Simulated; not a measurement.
Rows from a G0W0 calculation on Sr2TaGaO6 (I4/m) (G0W0 on LDA, plane waves, PAW; 4×4×4 mesh, 729 empty bands, screening to 190 eV, hard PAW files), in eV. Spin-orbit coupling is left out.

| row | k | band | start | Σx | Σc at the solution | Vxc |
| --- | --- | --- | --- | --- | --- | --- |
| A | Γ | v3 | 10.455 | -25.885 | 4.284 | -20.854 |
| B | Γ | v1 | 10.538 | -26.076 | 4.299 | -21.033 |
| C | Γ | c1 | 14.515 | -13.089 | -4.684 | -18.907 |
| D | Γ | c3 | 14.545 | -13.126 | -4.700 | -18.961 |

Question: Give the quasiparticle energies and the shift of each level.

The quasiparticle equation reads E = start + Σx + Σc(E) − Vxc.

| row | E (eV) | shift (eV) |
| --- | --- | --- |
| A | 9.708 | −0.747 |
| B | 9.794 | −0.743 |
| C | 15.649 | +1.134 |
| D | 15.680 | +1.136 |

Limits: not at the basis limit; no spin-orbit coupling.

Measured cost: 84 s on 1 × NVIDIA H100 80GB HBM3 (shared by up to 3 runs) with 4 threads of AMD EPYC 7R13 (Zen 3), shared host (G0W0, LDA, Sr2TaGaO6, 10 atoms, k-mesh 4×4×4, cutoff 1020 eV, 729 empty bands, screening cutoff 190 eV, contour deformation).

[Runs of the session that timed out or met a known fault of the program may be left out.]

[Cells called generated may have been cut or substituted from an entry of the Crystallography Open Database or the Materials Project.]

[Hosts, paths, dates, database ids (printed as entryN), source tags and the programs' standing remarks are cut or masked in the printed files.]
